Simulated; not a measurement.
# PbF2 (Pnma): the gap up the ladder of methods, part 2 of 2

Aim: the gap of PbF2 (Pnma) at several levels of theory on one structure, with the time that each takes.

Density functionals, hybrids and G0W0, plane waves, PAW. Known limits of the many-body steps: finite bands, screening cutoff and k mesh; no spin-orbit coupling in G0W0.

So far. Step 6 (HSE06 on the 2×4×2 mesh): Over mesh and listed points the gap is 5.526 eV, from k = Γ to k = (0.000, 0.500, 0.500). The least direct gap found is 5.594 eV, at k = Γ. HSE06 against PBE: 5.526 − 4.227 = +1.299 eV. The runs also differ in mesh (4×6×4 and 2×4×2), so how much of this comes from the functional alone is not known. The program's warnings for this run: stress exchange threshold loose; stress scf threshold loose.

The database entry behind the starting cell differs from later determinations by our own check (about 0.2 % short), so it need not match the best structure at ambient conditions.

In doubt: masses and optical values from hybrid runs of this build are listed as unsure (step 10), which bears on the screening that GW takes from such a start.

**8. DDH-PBE0 on the 2×4×2 mesh**

The input asks for a share of exact exchange of one over the crystal's ε∞, which the program works out first.

This step: DFT, dielectric-dependent PBE0 (fraction 1/eps_inf of PBE), plane waves, PAW.

input.yaml reads:

```yaml
crystal:
  lattice:
    - [6.42689, 0.0, 0.0]
    - [0.0, 3.89098, 0.0]
    - [0.0, 0.0, 7.63574]
  atoms:
    - { symbol: Pb, position: [0.756, 0.75, 0.103] }
    - { symbol: Pb, position: [0.244, 0.25, 0.897] }
    - { symbol: Pb, position: [0.744, 0.25, 0.603] }
    - { symbol: Pb, position: [0.256, 0.75, 0.397] }
    - { symbol: F, position: [0.142, 0.75, 0.085] }
    - { symbol: F, position: [0.858, 0.25, 0.915] }
    - { symbol: F, position: [0.358, 0.25, 0.585] }
    - { symbol: F, position: [0.642, 0.75, 0.415] }
    - { symbol: F, position: [0.551, 0.75, 0.814] }
    - { symbol: F, position: [0.449, 0.25, 0.186] }
    - { symbol: F, position: [0.949, 0.25, 0.314] }
    - { symbol: F, position: [0.051, 0.75, 0.686] }
  host: atoms
kpoints:
  mp_grid: { grid: [2, 4, 2] }
  band_path:
    path:
      - [0.0, 0.0, 0.0]
      - [0.5, 0.0, 0.0]
      - [0.5, 0.5, 0.0]
      - [0.0, 0.5, 0.0]
      - [0.0, 0.0, 0.5]
      - [0.5, 0.0, 0.5]
      - [0.5, 0.5, 0.5]
      - [0.0, 0.5, 0.5]
    npoints: 1
hamiltonian:
  xc:
    exchange: pbe
    correlation: pbe
    exx: { coeff: inverse_dielectric }
scf:
  occupations: { method: fixed }
  n_extra_bands: 8
output:
  forces: true
  stress: true
  eigenvalues: true
```

Command:

```console
$ dft run input.yaml --threads 3 --pin off --max-ram 64512MiB --backend cuda --events-out ev --progress --plain --runs-dir out --devices 1 --max-vram 24GiB  # rebuilt from the run's record
```

Numbers of over 12 decimals in the logs are rounded to 6 here.

Output:

```text
[...]
the fraction of exact exchange is that of a crystal of Pb4F8
GPUs: using 1 of 1 available (devices: 1).
[...]
a weight of exact exchange comes from the crystal, and the text's number only plans the run
Solving k-mesh 2×4×2 for the fraction of exact exchange
[...]
--- Band table (eV; the first three rows and the last of 12) ---
  k-point 0: bands = [... 52 lower, 2.5828, 4.1360, 4.2929, 4.6512, 11.1048, 11.9543, 12.9252, 12.9412, ... 4 higher]
  k-point 1: bands = [... 52 lower, 3.3864, 3.3864, 4.4269, 4.4269, 11.8060, 11.8060, 13.1486, 13.1486, ... 4 higher]
  k-point 2: bands = [... 52 lower, 3.3517, 3.8998, 4.2713, 4.4133, 11.6748, 12.5855, 12.6154, 12.8778, ... 4 higher]
  k-point 11: bands = [... 52 lower, 4.1156, 4.1156, 4.1156, 4.1156, 11.4178, 11.4178, 11.4178, 11.4178, ... 4 higher]
[key lines of the parts left out:]
Free energy (F): -54099.154045 eV
Fermi energy:    4.651238 eV
P = ⅓ Tr σ = -0.4932 GPa (-4.932 kbar)
```

It took 37 s on 1 × NVIDIA H100 80GB HBM3 (shared by 3 runs) with 3 threads of AMD EPYC 7R13 (Zen 3), shared host; peak memory 2.2 GiB; 73 s of CPU time.

Numbers from this step:

```
gap                     : 6.384 eV
valence top at          : Γ
conduction bottom at    : T
least direct gap        : 6.454 eV
exact-exchange fraction : 0.2672
```

Over mesh and listed points the gap is 6.384 eV, from k = Γ to k = (0.000, 0.500, 0.500). The least direct gap found is 6.454 eV, at k = Γ. DDH-PBE0 against PBE0: 6.384 − 6.244 = +0.140 eV, with the same mesh, files and cutoff, and both edges at the same k points. The program's warnings for this run: stress exchange threshold loose; stress scf threshold loose.

**9. G0W0@PBE, 2×4×2 mesh, 796 empty bands, screening to 150 eV**

G0W0 replaces the xc potential by a self-energy built once from the orbitals of the start. Levels are corrected in the window of bands that the input names, at points of the mesh.

This step: G0W0 on PBE, plane waves, PAW.

input.yaml: that of step 8 with these lines changed.

```diff
@@ -18,27 +18,13 @@
     - { symbol: F, position: [0.051, 0.75, 0.686] }
-  host: atoms
 kpoints:
   mp_grid: { grid: [2, 4, 2] }
-  band_path:
-    path:
-      - [0.0, 0.0, 0.0]
-      - [0.5, 0.0, 0.0]
-      - [0.5, 0.5, 0.0]
-      - [0.0, 0.5, 0.0]
-      - [0.0, 0.0, 0.5]
-      - [0.5, 0.0, 0.5]
-      - [0.5, 0.5, 0.5]
-      - [0.0, 0.5, 0.5]
-    npoints: 1
 hamiltonian:
-  xc:
-    exchange: pbe
-    correlation: pbe
-    exx: { coeff: inverse_dielectric }
+  xc: pbe
 scf:
   occupations: { method: fixed }
-  n_extra_bands: 8
-output:
-  forces: true
-  stress: true
-  eigenvalues: true
+gw:
+  n_empty_bands: 796
+  ecut_chi: 150.0
+  qp_bands: [v4, c4]
+  qp_kpoints: band_edges
+  screening: { model: contour_deformation }
```

Output:

```text
GPUs: using 1 of 1 available (devices: 1).
[...]
GPU FFT provider: cuFFT
GPU libraries: cuBLAS 13.8.2, cuFFT 12.4.0, cuSOLVER 12.3.4
Crystal: 12 atoms, lattice volume = 190.946 Å³
Basis set: ecut = 420 eV, 3749 PW (Γ)
Bands: 68, of which v1, the nominal top of the filled ones, is band 56 counted from 1 (55 counted from 0)
Symmetry: 8 space group operations
[...]
k-points: 12 of 16
[...]
0    60     12.1099   -11.1365    -3.4425   -15.4046  0.8182    12.9425    12.9355  root
[...]
11    57     10.7036   -11.1269    -3.1064   -14.9652  0.8197    11.4403    11.4355  root
    11    58     10.7036   -11.1269    -3.1064   -14.9652  0.8197    11.4403    11.4355  root
    11    59     10.7036   -11.1269    -3.1064   -14.9652  0.8197    11.4403    11.4355  root
    11    60     10.7036   -11.1269    -3.1064   -14.9652  0.8197    11.4403    11.4355  root
[key lines of the parts left out:]
SCF converged after 7 iterations
Free energy (F): -54098.151069 eV
Fermi energy:    6.109558 eV
```

The job ended after 29 s (1 × NVIDIA H100 80GB HBM3 (shared by 3 runs) with 3 threads; peak memory 2.9 GiB; 49 s of CPU time).

Numbers from this step:

| Quantity | Value |
| --- | --- |
| bands summed | 852 |
| RPA ε∞ on this mesh (eigenvalues) | 3.522, 3.578, 3.604 |
| plane waves in the screening matrix | 789 |
| G0W0 gap over the corrected points | 5.937 eV |
| k of the valence top | 0, 0, 0 |
| k of the conduction bottom | 0, -0.5, -0.5 |
| starting gap on the mesh | 4.228 eV |
| Z at the valence top | 0.7612 |
| Z at the conduction bottom | 0.8271 |
| least direct G0W0 gap over the corrected points | 6.057 eV |

Over all 12 irreducible mesh points the G0W0 gap is 5.937 eV, from k = Γ to k = (0.000, -0.500, -0.500). The PBE gap of this run on the mesh is 4.228 eV. The two states that bound the G0W0 gap lie that far apart at the start, so the correction of the gap is 5.937 − 4.228 = +1.709 eV.

**10. G0W0@HSE06, 2×4×2 mesh, 796 empty bands, screening to 150 eV**

This step: G0W0 on HSE06, plane waves, PAW.

input.yaml: that of step 9 with these lines changed.

```diff
@@ -21,3 +21,3 @@
 hamiltonian:
-  xc: pbe
+  xc: hse06
 scf:
```

Output:

```text
GPUs: using 1 of 1 available (devices: 1).
[...]
GPU FFT provider: cuFFT
GPU libraries: cuBLAS 13.8.2, cuFFT 12.4.0, cuSOLVER 12.3.4
Crystal: 12 atoms, lattice volume = 190.946 Å³
Basis set: ecut = 420 eV, 3749 PW (Γ)
Bands: 68, of which v1, the nominal top of the filled ones, is band 56 counted from 1 (55 counted from 0)
Symmetry: 8 space group operations
[...]
k-points: 12 of 16
[...]
0    59     12.5171    -9.1007    -3.4452   -13.2289  0.8489    13.2036    13.2001  root
     0    60     12.5324   -10.4206    -3.2896   -14.4443  0.8488    13.2704    13.2665  root
[...]
11    57     11.0262   -10.2804    -3.0287   -14.0054  0.8505    11.7256    11.7225  root
    11    58     11.0262   -10.2804    -3.0287   -14.0054  0.8505    11.7256    11.7225  root
    11    59     11.0262   -10.2804    -3.0287   -14.0054  0.8505    11.7256    11.7225  root
    11    60     11.0262   -10.2804    -3.0287   -14.0054  0.8505    11.7256    11.7225  root
[key lines of the parts left out:]
Free energy (F): -54110.271944 eV
Fermi energy:    5.125967 eV
```

It took 1.9 min on 1 × NVIDIA H100 80GB HBM3 (shared by 3 runs) with 3 threads; peak memory 3.2 GiB.

Numbers from this step:

* bands summed: 852
* RPA ε∞ on this mesh (eigenvalues): 2.921, 2.950, 2.979
* plane waves in the screening matrix: 789
* G0W0 gap over the corrected points: 6.663 eV
* k of the valence top: 0, 0, 0
* k of the conduction bottom: 0, -0.5, -0.5
* starting gap on the mesh: 5.526 eV
* Z at the valence top: 0.8047
* Z at the conduction bottom: 0.8557
* least direct G0W0 gap over the corrected points: 6.773 eV

Over all 12 irreducible mesh points the G0W0 gap is 6.663 eV, from k = Γ to k = (0.000, -0.500, -0.500). The HSE06 gap of this run on the mesh is 5.526 eV. The two states that bound the G0W0 gap lie that far apart at the start, so the correction of the gap is 6.663 − 5.526 = +1.137 eV. G0W0@HSE06 against G0W0@PBE with 852 bands: 6.663 − 5.937 = +0.726 eV, with the same mesh, files and cutoffs, and both edges at the same k points.

**11. G0W0@LDA, 2×4×2 mesh, 796 empty bands, screening to 150 eV**

This step: G0W0 on LDA, plane waves, PAW.

input.yaml: that of step 10 with these lines changed.

```diff
@@ -21,3 +21,3 @@
 hamiltonian:
-  xc: hse06
+  xc: lda
 scf:
```

Output:

```text
GPUs: using 1 of 1 available (devices: 1).
[...]
GPU FFT provider: cuFFT
GPU libraries: cuBLAS 13.8.2, cuFFT 12.4.0, cuSOLVER 12.3.4
Crystal: 12 atoms, lattice volume = 190.946 Å³
Basis set: ecut = 420 eV, 3749 PW (Γ)
Bands: 68, of which v1, the nominal top of the filled ones, is band 56 counted from 1 (55 counted from 0)
Symmetry: 8 space group operations
[...]
k-points: 12 of 16
[...]
0    60     11.4779   -11.3333    -3.5439   -16.0868  0.8143    12.7041    12.6875  root
[...]
11    57     10.0859   -11.3402    -3.1941   -15.6449  0.8158    11.2085    11.1965  root
    11    58     10.0859   -11.3402    -3.1941   -15.6449  0.8158    11.2085    11.1965  root
    11    59     10.0859   -11.3402    -3.1941   -15.6449  0.8158    11.2085    11.1965  root
    11    60     10.0859   -11.3402    -3.1941   -15.6449  0.8158    11.2085    11.1965  root
[key lines of the parts left out:]
SCF converged after 8 iterations
Free energy (F): -52764.454414 eV
Fermi energy:    5.637759 eV
```

Wall time 32 s (1 × NVIDIA H100 80GB HBM3 (shared by 3 runs) with 3 threads); peak memory 2.9 GiB; 60 s of CPU time.

Numbers from this step:

- bands summed: 852
- RPA ε∞ on this mesh (eigenvalues): 3.658, 3.722, 3.745
- plane waves in the screening matrix: 789
- G0W0 gap over the corrected points: 5.970 eV
- k of the valence top: 0, 0, 0
- k of the conduction bottom: 0, -0.5, -0.5
- starting gap on the mesh: 4.074 eV
- Z at the valence top: 0.7571
- Z at the conduction bottom: 0.8235
- least direct G0W0 gap over the corrected points: 6.073 eV

Over all 12 irreducible mesh points the G0W0 gap is 5.970 eV, from k = Γ to k = (0.000, -0.500, -0.500). The LDA gap of this run on the mesh is 4.074 eV. The two states that bound the G0W0 gap lie that far apart at the start, so the correction of the gap is 5.970 − 4.074 = +1.896 eV. G0W0@LDA against G0W0@HSE06 with 852 bands: 5.970 − 6.663 = −0.693 eV, with the same mesh, files and cutoffs, and both edges at the same k points.

**12. Gap and time by level**

Each gap is the least one over the points named; times are wall times on shared hosts, not benchmarks. A G0W0 time includes the run's own self-consistent start. Runs with listed points see these and the mesh alone, so an edge that moves elsewhere is missed. Rows marked * are further runs, not shown as steps, whose inputs differ from the G0W0 step on the same start in the columns given; solver thresholds can differ too. Symmetry makes (0.000, 0.500, 0.500) and (0.000, -0.500, -0.500) one point.

| level | mesh | files, cutoff | bands summed, screening | points | gap (eV) | valence top | conduction bottom | least direct gap (eV) | time |
| --- | --- | --- | --- | --- | --- | --- | --- | --- | --- |
| LDA | 4×6×4 | soft_2 PAW, 420 eV | - | mesh and listed points | 4.074 | Γ | (0.000, 0.500, 0.500) | 4.170 | 4.2 s |
| PBE | 4×6×4 | soft_2 PAW, 420 eV | - | mesh and path | 4.227 | Γ | (0.000, 0.500, 0.500) | 4.315 | 13 s |
| PBE+SOC | 4×6×4 | soft_2 PAW, 420 eV | - | mesh and listed points | 3.818 | Γ | (0.000, 0.500, 0.500) | 3.926 | 11 s |
| r2SCAN | 4×6×4 | soft_2 PAW, 500 eV | - | mesh and listed points | 4.705 | Γ | (0.000, 0.500, 0.500) | 4.754 | 7.8 s |
| HSE06 | 2×4×2 | soft_2 PAW, 420 eV | - | mesh and listed points | 5.526 | Γ | (0.000, 0.500, 0.500) | 5.594 | 24 s |
| PBE0 | 2×4×2 | soft_2 PAW, 420 eV | - | mesh and listed points | 6.244 | Γ | (0.000, 0.500, 0.500) | 6.314 | 30 s |
| DDH-PBE0 | 2×4×2 | soft_2 PAW, 420 eV | - | mesh and listed points | 6.384 | Γ | (0.000, 0.500, 0.500) | 6.454 | 37 s |
| G0W0@PBE* | 2×4×2 | soft_2 PAW, 420 eV | 337, 75 eV | all 12 irreducible mesh points | 5.897 | Γ | (0.000, -0.500, -0.500) | 6.015 | 18 s |
| G0W0@PBE | 2×4×2 | soft_2 PAW, 420 eV | 852, 150 eV | all 12 irreducible mesh points | 5.937 | Γ | (0.000, -0.500, -0.500) | 6.057 | 29 s |
| G0W0@HSE06 | 2×4×2 | soft_2 PAW, 420 eV | 852, 150 eV | all 12 irreducible mesh points | 6.663 | Γ | (0.000, -0.500, -0.500) | 6.773 | 1.9 min |
| G0W0@LDA | 2×4×2 | soft_2 PAW, 420 eV | 852, 150 eV | all 12 irreducible mesh points | 5.970 | Γ | (0.000, -0.500, -0.500) | 6.073 | 32 s |

**13. Outcome**

| Property | Result |
| --- | --- |
| LDA, over mesh and listed points | 4.074 eV |
| PBE, over mesh and path | 4.227 eV |
| PBE+SOC, over mesh and listed points | 3.818 eV |
| r2SCAN, over mesh and listed points | 4.705 eV |
| HSE06, over mesh and listed points | 5.526 eV |
| PBE0, over mesh and listed points | 6.244 eV |
| DDH-PBE0, over mesh and listed points | 6.384 eV |
| G0W0@PBE (852 bands, 2×4×2), over all 12 irreducible mesh points | 5.937 eV |
| G0W0@HSE06, over all 12 irreducible mesh points | 6.663 eV |
| G0W0@LDA, over all 12 irreducible mesh points | 5.970 eV |
| known limits | finite bands, screening cutoff and k mesh; no spin-orbit coupling in G0W0 |

The rows run from 3.818 eV (PBE+SOC) to 6.663 eV (G0W0@HSE06). They differ in mesh, plane-wave cutoff, bands and screening cutoff of G0W0 and the points over which the gap was sought as well as in level, so only pairs that share these are like for like. PBE against LDA: 4.227 − 4.074 = +0.153 eV, with the same mesh, files and cutoff, and both edges at the same k points. PBE+SOC against PBE: 3.818 − 4.227 = −0.409 eV, with the same mesh, set of files (read in its fully relativistic form for the spin-orbit run) and cutoff, and both edges at the same k points. The spin-orbit run sees mesh and listed points alone, so its gap is an upper bound: the coupling can move an edge off these points, and the change over the zone, its sign included where it is small, is not known. PBE0 against HSE06: 6.244 − 5.526 = +0.718 eV, with the same mesh, files and cutoff, and both edges at the same k points. DDH-PBE0 against PBE0: 6.384 − 6.244 = +0.140 eV, with the same mesh, files and cutoff, and both edges at the same k points. G0W0@HSE06 against G0W0@PBE with 852 bands: 6.663 − 5.937 = +0.726 eV, with the same mesh, files and cutoffs, and both edges at the same k points. G0W0@LDA against G0W0@HSE06 with 852 bands: 5.970 − 6.663 = −0.693 eV, with the same mesh, files and cutoffs, and both edges at the same k points. The dielectric-dependent hybrid took 0.267 of exact exchange, against 0.25 in PBE0. G0W0@PBE (852 bands, 2×4×2) moves the gap of its own start on the mesh by 5.937 − 4.228 = +1.709 eV, between the same two levels. Both edges that PBE shows over mesh and path lie at k points where levels were corrected. Levels at other points were not corrected, so a lower G0W0 gap elsewhere in the zone is not ruled out. G0W0@HSE06 moves the gap of its own start on the mesh by 6.663 − 5.526 = +1.137 eV, between the same two levels. Both edges that HSE06 shows over mesh and listed points lie at k points where levels were corrected. Levels at other points were not corrected, so a lower G0W0 gap elsewhere in the zone is not ruled out. G0W0@LDA moves the gap of its own start on the mesh by 5.970 − 4.074 = +1.896 eV, between the same two levels. Both edges that LDA shows over mesh and listed points lie at k points where levels were corrected. Levels at other points were not corrected, so a lower G0W0 gap elsewhere in the zone is not ruled out. What spin-orbit coupling does to the G0W0 levels was not computed, so no sum with the G0W0 gap is formed. For G0W0@PBE: from 337 bands and 75 eV to 852 bands and 150 eV the gap moves by 5.937 − 5.897 = +0.040 eV; bands and screening cutoff rise together, so their parts are not told apart. Two runs can't test a law of convergence, so the limit is not known. The other G0W0 rows are shown at one basis each (852 bands), so their distance from the limit is not known here. The G0W0 runs are scalar-relativistic. No pair of G0W0 runs that differ in the mesh alone is shown (2×4×2 is a supercell whose nearest images lie 13 Å apart), so the error from the mesh is not known here. G0W0 is shown with one set of atomic data (soft_2 PAW), so the error from the files is not known here.

[Paths, hosts, dates, memory and timing lines, banners, echoed tables and standing remarks are left out of the program output.]

[Logs are printed without paths, hosts, clocks, repeated set-up lines and the standing remarks that a program may print on its own settings, such as how far it seeks lower states.]

[Runs of the session that timed out or met a known fault of the program may be left out.]

[Cells called generated may have been cut or substituted from an entry of the Crystallography Open Database or the Materials Project.]

[Hosts, paths, dates, database ids (printed as entryN), source tags and the programs' standing remarks are cut or masked in the printed files.]

[Where an RPA ε∞ is given, it is that of the G0W0 mesh and is not shown converged in it. Names of k-points follow the symmetry that the program found, which can be lower than the space group named. Band edges on a path are those of the sampled points; other points can move an edge, and change direct to indirect where valleys lie close.]

[Hybrid gaps are those of their k-mesh and are not shown converged in it.]
